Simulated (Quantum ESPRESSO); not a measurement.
# The (100) face of fcc Sr (6-atom slab): surface electronic structure, part 2 of 6

Wanted: the bands by layer, the work function or ionisation potential, and valence spectra of the (100) face of fcc Sr (6-atom slab).

Quantum ESPRESSO 7.5; DFT, PBEsol, plane waves, ultrasoft GBRV pseudopotentials, scalar-relativistic.

So far: The starting structure; Relaxing the atoms.

### Step 3. Self-consistent run

The self-consistent run comes first.

Contents of scf.in:

```
&control
  calculation = 'scf'
  prefix = 'pes'
  outdir = './tmp'
  pseudo_dir = './pp'
  tprnfor = .true.
/
&system
  ibrav = 0
  nat = 6
  ntyp = 1
  ecutwfc = 40.0
  ecutrho = 200.0
  occupations = 'smearing'
  nbnd = 48
  smearing = 'fd'
  degauss = 0.00367
/
&electrons
  conv_thr = 3.6e-08
  mixing_beta = 0.3
  electron_maxstep = 120
  mixing_mode = 'local-TF'
/
ATOMIC_SPECIES
Sr 87.6200 sr_pbesol_v1.uspp.F.UPF
CELL_PARAMETERS angstrom
 4.302532440 0.000000000 0.000000000
 -4.302532440 4.302532440 0.000000000
 0.000000000 0.000000000 28.211748260
ATOMIC_POSITIONS crystal
Sr 1.000000000 1.000000000 0.760012390
Sr 1.000000000 0.500000000 0.660324920
Sr 1.000000000 1.000000000 0.553919910
Sr 1.000000000 0.500000000 0.446080090
Sr 1.000000000 1.000000000 0.339675080
Sr 1.000000000 0.500000000 0.239987610
K_POINTS automatic
12 12 1 0 0 0
```

Run with:

```sh
$ OMP_NUM_THREADS=1 mpirun -n 4 pw.x -nk 4 -in scf.in > scf.out
```

Log:

```text
[banner, memory and clock lines left out]
Program PWSCF v.7.5 starts

          URL

     Message from routine setup:
     using ibrav=0 with symmetry is DISCOURAGED, use correct ibrav instead

     G-vector sticks info

     bravais-lattice index     =            0
     lattice parameter (alat)  =       8.1306  a.u.
     unit-cell volume          =    3524.3165 (a.u.)^3
     number of atoms/cell      =            6
     number of atomic types    =            1
     number of electrons       =        60.00
     number of Kohn-Sham states=           48
     kinetic-energy cutoff     =      40.0000  Ry
     charge density cutoff     =     200.0000  Ry
     scf convergence threshold =      3.6E-08
     mixing beta               =       0.3000
     number of iterations used =            8  local-TF  mixing
     Exchange-correlation= SLA  PW   PSX  PSC
                           (   1   4  10   8   0   0   0)

     celldm(1)=   8.130608  celldm(2)=   0.000000  celldm(3)=   0.000000
     celldm(4)=   0.000000  celldm(5)=   0.000000  celldm(6)=   0.000000

     crystal axes: (cart. coord. in units of alat)
               a(1) = (   1.000000   0.000000   0.000000 )
               a(2) = (  -1.000000   1.000000   0.000000 )
               a(3) = (   0.000000   0.000000   6.557010 )

     reciprocal axes: (cart. coord. in units 2 pi/alat)
               b(1) = (  1.000000  1.000000 -0.000000 )
               b(2) = (  0.000000  1.000000  0.000000 )
               b(3) = (  0.000000 -0.000000  0.152509 )

     PseudoPot. # 1 for Sr read from file:
     ./pp/sr_pbesol_v1.uspp.F.UPF
     Pseudo is Ultrasoft + core correction, Zval = 10.0
     Generated by new atomic code, or converted to UPF format
     Using radial grid of  883 points,  6 beta functions with:
                l(1) =   0
                l(2) =   0
                l(3) =   1
                l(4) =   1
                l(5) =   2
                l(6) =   2
     Q(r) pseudized with  6 coefficients,  rinner =    1.400   1.400   1.400
                                                       1.400   1.400

     atomic species   valence    mass     pseudopotential
     Sr               10.00    87.62000     Sr( 1.00)

     16 Sym. Ops., with inversion, found ( 8 have fractional translation)

   Cartesian axes

     site n.     atom                  positions (alat units)
         1        Sr     tau(   1) = (   0.0000000   1.0000000   4.9834088  )
         2        Sr     tau(   2) = (   0.5000000   0.5000000   4.3297571  )
         3        Sr     tau(   3) = (   0.0000000   1.0000000   3.6320584  )
         4        Sr     tau(   4) = (   0.5000000   0.5000000   2.9249516  )
         5        Sr     tau(   5) = (   0.0000000   1.0000000   2.2272529  )
         6        Sr     tau(   6) = (   0.5000000   0.5000000   1.5736012  )

     number of k points=    28  Fermi-Dirac smearing, width (Ry)=  0.0037
                       cart. coord. in units 2pi/alat
        k(    1) = (   0.0000000   0.0000000   0.0000000), wk =   0.0138889
        k(    2) = (   0.0000000   0.0833333   0.0000000), wk =   0.0555556
        k(    3) = (   0.0000000   0.1666667   0.0000000), wk =   0.0555556
        k(    4) = (   0.0000000   0.2500000   0.0000000), wk =   0.0555556
        k(    5) = (   0.0000000   0.3333333   0.0000000), wk =   0.0555556
        k(    6) = (   0.0000000   0.4166667   0.0000000), wk =   0.0555556
        k(    7) = (   0.0000000  -0.5000000   0.0000000), wk =   0.0277778
        k(    8) = (   0.0833333   0.0833333   0.0000000), wk =   0.0555556
        k(    9) = (   0.0833333   0.1666667   0.0000000), wk =   0.1111111
        k(   10) = (   0.0833333   0.2500000   0.0000000), wk =   0.1111111
        k(   11) = (   0.0833333   0.3333333   0.0000000), wk =   0.1111111
        k(   12) = (   0.0833333   0.4166667   0.0000000), wk =   0.1111111
        k(   13) = (   0.0833333   0.5000000   0.0000000), wk =   0.0555556
        k(   14) = (   0.1666667   0.1666667   0.0000000), wk =   0.0555556
        k(   15) = (   0.1666667   0.2500000   0.0000000), wk =   0.1111111
        k(   16) = (   0.1666667   0.3333333   0.0000000), wk =   0.1111111
[...]
k(   21) = (   0.2500000   0.4166667   0.0000000), wk =   0.1111111
        k(   22) = (   0.2500000   0.5000000   0.0000000), wk =   0.0555556
        k(   23) = (   0.3333333   0.3333333   0.0000000), wk =   0.0555556
        k(   24) = (   0.3333333   0.4166667   0.0000000), wk =   0.1111111
        k(   25) = (   0.3333333   0.5000000   0.0000000), wk =   0.0555556
        k(   26) = (   0.4166667   0.4166667   0.0000000), wk =   0.0555556
        k(   27) = (   0.4166667   0.5000000   0.0000000), wk =   0.0555556
        k(   28) = (  -0.5000000  -0.5000000   0.0000000), wk =   0.0138889

     Dense  grid:   168239 G-vectors     FFT dimensions: (  40,  54, 240)

     Smooth grid:   120547 G-vectors     FFT dimensions: (  36,  48, 216)

     Check: negative core charge=   -0.000001

     Initial potential from superposition of free atoms

     starting charge      59.8154, renormalised to      60.0000

     negative rho (up, down):  3.818E-01 0.000E+00
     Starting wfcs are   78 randomized atomic wfcs

     per-process dynamical memory:   195.9 Mb

     Self-consistent Calculation

     iteration #  1     ecut=    40.00 Ry     beta= 0.30
     Davidson diagonalization with overlap
     ethr =  1.00E-02,  avg # of iterations =  2.0

     negative rho (up, down):  3.827E-01 0.000E+00

     total energy              =    -420.35188390 Ry
     estimated scf accuracy    <       0.65580259 Ry

     iteration #  2     ecut=    40.00 Ry     beta= 0.30
     Davidson diagonalization with overlap
     ethr =  1.09E-03,  avg # of iterations =  1.0

     negative rho (up, down):  3.881E-01 0.000E+00

     total energy              =    -420.24230897 Ry
     estimated scf accuracy    <       0.47715659 Ry

     iteration #  3     ecut=    40.00 Ry     beta= 0.30
     Davidson diagonalization with overlap
     ethr =  7.95E-04,  avg # of iterations =  1.7

     negative rho (up, down):  3.896E-01 0.000E+00

     total energy              =    -420.28537713 Ry
     estimated scf accuracy    <       0.03817830 Ry

     iteration #  4     ecut=    40.00 Ry     beta= 0.30
     Davidson diagonalization with overlap
     ethr =  6.36E-05,  avg # of iterations =  5.6

     negative rho (up, down):  3.943E-01 0.000E+00

     total energy              =    -420.28787900 Ry
     estimated scf accuracy    <       0.03334116 Ry

     iteration #  5     ecut=    40.00 Ry     beta= 0.30
[...]
estimated scf accuracy    <       0.00271646 Ry

     iteration #  9     ecut=    40.00 Ry     beta= 0.30
     Davidson diagonalization with overlap
     ethr =  4.53E-06,  avg # of iterations =  4.6

     negative rho (up, down):  3.962E-01 0.000E+00

     total energy              =    -420.28821746 Ry
     estimated scf accuracy    <       0.00083158 Ry

     iteration # 10     ecut=    40.00 Ry     beta= 0.30
     Davidson diagonalization with overlap
     ethr =  1.39E-06,  avg # of iterations =  1.5

     negative rho (up, down):  3.972E-01 0.000E+00

     total energy              =    -420.28818786 Ry
     estimated scf accuracy    <       0.00048075 Ry

     iteration # 11     ecut=    40.00 Ry     beta= 0.30
     Davidson diagonalization with overlap
     ethr =  8.01E-07,  avg # of iterations =  3.7

     negative rho (up, down):  3.972E-01 0.000E+00

     total energy              =    -420.28821516 Ry
     estimated scf accuracy    <       0.00002764 Ry

     iteration # 12     ecut=    40.00 Ry     beta= 0.30
     Davidson diagonalization with overlap
     ethr =  4.61E-08,  avg # of iterations =  2.0

     negative rho (up, down):  3.971E-01 0.000E+00

     total energy              =    -420.28821475 Ry
     estimated scf accuracy    <       0.00001938 Ry

     iteration # 13     ecut=    40.00 Ry     beta= 0.30
     Davidson diagonalization with overlap
     ethr =  3.23E-08,  avg # of iterations =  1.1

     negative rho (up, down):  3.971E-01 0.000E+00

     total energy              =    -420.28821513 Ry
     estimated scf accuracy    <       0.00000246 Ry

     iteration # 14     ecut=    40.00 Ry     beta= 0.30
     Davidson diagonalization with overlap
     ethr =  4.10E-09,  avg # of iterations =  3.4

     negative rho (up, down):  3.971E-01 0.000E+00

     total energy              =    -420.28821523 Ry
     estimated scf accuracy    <       0.00000044 Ry

     iteration # 15     ecut=    40.00 Ry     beta= 0.30
     Davidson diagonalization with overlap
     ethr =  7.25E-10,  avg # of iterations =  3.0

     negative rho (up, down):  3.971E-01 0.000E+00

     total energy              =    -420.28821520 Ry
     estimated scf accuracy    <       0.00000039 Ry

     iteration # 16     ecut=    40.00 Ry     beta= 0.30
     Davidson diagonalization with overlap
     ethr =  6.57E-10,  avg # of iterations =  1.2

     negative rho (up, down):  3.971E-01 0.000E+00

     End of self-consistent calculation

          k = 0.0000 0.0000 0.0000 ( 15087 PWs)   bands (ev):

   -34.6540 -34.6540 -34.2049 -34.1966 -34.0523 -34.0523 -16.6916 -16.6916
   -16.5714 -16.5714 -16.5714 -16.5714 -16.2547 -16.1778 -16.1673 -16.1673
   -16.1346 -16.1346 -16.0576 -16.0489 -16.0016 -16.0016 -16.0011 -16.0011
    -1.1872  -0.9071  -0.3842   0.3131   1.0290   1.5553   2.6929   2.7931
     2.8382   2.8562   3.1341   3.5841   3.6432   4.1065   4.2339   4.6030
     4.6874   4.6874   4.6906   4.7820   4.7821   4.8962   5.0536   5.0536

          k = 0.0000 0.0833 0.0000 ( 15073 PWs)   bands (ev):

   -34.6537 -34.6537 -34.2045 -34.1964 -34.0520 -34.0520 -16.6910 -16.6910
   -16.5781 -16.5781 -16.5708 -16.5708 -16.2530 -16.1876 -16.1661 -16.1639
   -16.1428 -16.1344 -16.0556 -16.0493 -16.0074 -16.0073 -16.0012 -16.0008
    -1.1144  -0.8366  -0.3180   0.3751   1.0889   1.6186   2.7026   2.7979
     2.8678   2.8839   3.1274   3.5502   3.6164   4.0617   4.1728   4.5234
     4.6124   4.6559   4.7141   4.7802   4.7849   4.9693   5.0175   5.0204

          k = 0.0000 0.1667 0.0000 ( 15059 PWs)   bands (ev):

   -34.6529 -34.6529 -34.2032 -34.1960 -34.0513 -34.0513 -16.6891 -16.6891
   -16.5963 -16.5963 -16.5692 -16.5692 -16.2487 -16.2074 -16.1630 -16.1626
   -16.1620 -16.1341 -16.0518 -16.0506 -16.0245 -16.0224 -16.0003 -15.9999
    -0.9004  -0.6301  -0.1256   0.5523   1.2576   1.7987   2.6819   2.7688
[...]
k = 0.0000 0.2500 0.0000 ( 15036 PWs)   bands (ev):

[...]
k = 0.0000 0.3333 0.0000 ( 15052 PWs)   bands (ev):

[...]
k = 0.0000 0.4167 0.0000 ( 15038 PWs)   bands (ev):

[...]
k = 0.0000-0.5000 0.0000 ( 15044 PWs)   bands (ev):

[...]
k = 0.0833 0.0833 0.0000 ( 15067 PWs)   bands (ev):

[...]
k = 0.0833 0.1667 0.0000 ( 15046 PWs)   bands (ev):

[...]
k = 0.0833 0.2500 0.0000 ( 15052 PWs)   bands (ev):

[...]
k = 0.0833 0.3333 0.0000 ( 15033 PWs)   bands (ev):

[...]
k = 0.0833 0.4167 0.0000 ( 15021 PWs)   bands (ev):

[...]
k = 0.0833 0.5000 0.0000 ( 15046 PWs)   bands (ev):

[...]
k = 0.1667 0.1667 0.0000 ( 15045 PWs)   bands (ev):

[...]
k = 0.1667 0.2500 0.0000 ( 15051 PWs)   bands (ev):

[...]
k = 0.1667 0.3333 0.0000 ( 15035 PWs)   bands (ev):

[...]
k = 0.1667 0.4167 0.0000 ( 15057 PWs)   bands (ev):

[...]
k = 0.1667 0.5000 0.0000 ( 15048 PWs)   bands (ev):

[...]
k = 0.2500 0.2500 0.0000 ( 15060 PWs)   bands (ev):

[...]
k = 0.2500 0.3333 0.0000 ( 15036 PWs)   bands (ev):

[...]
k = 0.2500 0.4167 0.0000 ( 15073 PWs)   bands (ev):

[...]
k = 0.2500 0.5000 0.0000 ( 15080 PWs)   bands (ev):

[...]
k = 0.3333 0.3333 0.0000 ( 15064 PWs)   bands (ev):

[...]
k = 0.3333 0.4167 0.0000 ( 15095 PWs)   bands (ev):

[...]
k = 0.3333 0.5000 0.0000 ( 15102 PWs)   bands (ev):

[...]
k = 0.4167 0.4167 0.0000 ( 15110 PWs)   bands (ev):

[...]
k = 0.4167 0.5000 0.0000 ( 15096 PWs)   bands (ev):

[...]
2.7621   2.7621   2.8445   2.8445   3.0997   3.0997   3.2794   3.2794
     3.9453   3.9453   4.1283   4.1283   4.7695   4.7695   5.4222   5.4222

          k =-0.5000-0.5000 0.0000 ( 15096 PWs)   bands (ev):

   -34.6457 -34.6457 -34.1923 -34.1923 -34.0441 -34.0441 -16.6684 -16.6684
   -16.6571 -16.6571 -16.6571 -16.6571 -16.2655 -16.2655 -16.2150 -16.2150
   -16.1816 -16.1816 -16.0847 -16.0847 -16.0828 -16.0828 -16.0530 -16.0530
     1.7970   1.7970   2.0249   2.0249   2.3580   2.3580   2.7224   2.7224
     2.7505   2.7505   2.8752   2.8752   3.0797   3.0797   3.2740   3.2740
     4.1602   4.1602   4.1605   4.1605   4.5693   4.5693   5.3394   5.3394

     the Fermi energy is     2.3636 ev

!    total energy              =    -420.28821521 Ry
     estimated scf accuracy    <          9.6E-09 Ry
     smearing contrib. (-TS)   =      -0.00486553 Ry
     internal energy E=F+TS    =    -420.28334968 Ry

     The total energy is F=E-TS. E is the sum of the following terms:
     one-electron contribution =   -1018.81111625 Ry
     hartree contribution      =     508.96368054 Ry
     xc contribution           =    -107.89126274 Ry
     ewald contribution        =     197.45534877 Ry

     convergence has been achieved in  16 iterations

     negative rho (up, down):  3.971E-01 0.000E+00

     Forces acting on atoms (cartesian axes, Ry/au):

     atom    1 type  1   force =     0.00000000    0.00000000    0.00131030
     atom    2 type  1   force =     0.00000000    0.00000000   -0.00485102
     atom    3 type  1   force =     0.00000000    0.00000000   -0.00056600
     atom    4 type  1   force =     0.00000000    0.00000000    0.00056600
     atom    5 type  1   force =     0.00000000    0.00000000    0.00485102
     atom    6 type  1   force =     0.00000000    0.00000000   -0.00131030

     Total force =     0.007151     Total SCF correction =     0.000368

     XML data file, charge density, pseudopotentials, collected wavefunctions

                                        0.00s GPU  (     410 calls)
```

Run time: 3.2 min. Hardware: 4 MPI ranks of Intel Xeon Platinum 8259CL at 2.50GHz (Skylake/Cascade Lake), shared host.

Numbers from this step:

* free energy: -5718.3125 eV
* Fermi energy: 2.364 eV

### Step 4. Planar potential and vacuum level

pp.x writes the bare plus Hartree potential and average.x takes its planar mean, whose flat part in the vacuum is the vacuum level.

Contents of pp.in:

```
&inputpp
  prefix = 'pes'
  outdir = './tmp'
  filplot = 'v.dat'
  plot_num = 11
/
```

Contents of average.in:

```
1
v.dat
1.0
400
3
3.779
```

Run with:

```sh
$ OMP_NUM_THREADS=1 pp.x -in pp.in > pp.out
$ OMP_NUM_THREADS=1 average.x < average.in > average.out
```

Log:

```text
[banner, memory and clock lines left out]
Program POST-PROC v.7.5 starts

          URL

     ./tmp/pes.save/

     IMPORTANT: XC functional enforced from input :
     Exchange-correlation= PBESOL
                           (   1   4  10   8   0   0   0)
     Any further DFT definition will be discarded
     Please, verify this is what you really want

     G-vector sticks info

     Check: negative core charge=   -0.000001

     negative rho (up, down):  3.971E-01 0.000E+00

     Calling punch_plot, plot_num =  11
     Writing data to file  v.dat
     Message from routine chdens:
     namelist plot not found or invalid, exiting
```

Elapsed: 4.8 s, on 1 MPI rank.

Numbers from this step:

| Quantity | Value |
| --- | --- |
| work function, upper face | 2.523 eV |
| work function, lower face | 2.523 eV |

The planar mean, electrostatic potential oscillates, so the rows of the table below give means over windows of 2.96 Å about each position, cut where the curve ends. Its maxima inside the range that stand out by 2 % of the span (Å: eV): 8.2: 0.324, 11.1: 0.740, 14.1: 0.837, 17.1: 0.740, 20.0: 0.324. Its minima: 6.8: -12.5, 9.6: -12.0, 12.6: -12.2, 15.7: -12.2, 18.6: -12.0, 21.4: -12.5.

From the Fermi level. Table of planar mean, electrostatic potential by z; means over each step:

z (Å), planar mean, electrostatic potential (eV) and a bar from the least value:
```
     1.48        2.5 ##############################
     4.44        1.7 ##########################
     7.40       -4.5 
    10.36       -4.0 ##
    13.32       -4.0 ##
    16.28       -4.0 ##
    19.24       -4.2 #
    22.20       -3.8 ###
    25.16        2.4 ##############################
    28.12        2.5 ##############################
```

(Continued in part 3 of 6.)

[Logs are printed without paths, hosts, clocks, repeated set-up lines and the standing remarks that a program may print on its own settings, such as how far it seeks lower states.]

[Hosts, paths, dates, database ids (printed as entryN), source tags and the programs' standing remarks are cut or masked in the printed files.]

[Maps of the electrostatic potential energy from the unnamed code leave out the sawtooth potential of an applied field or a dipole correction, so their vacuum need not be flat; work functions include it.]
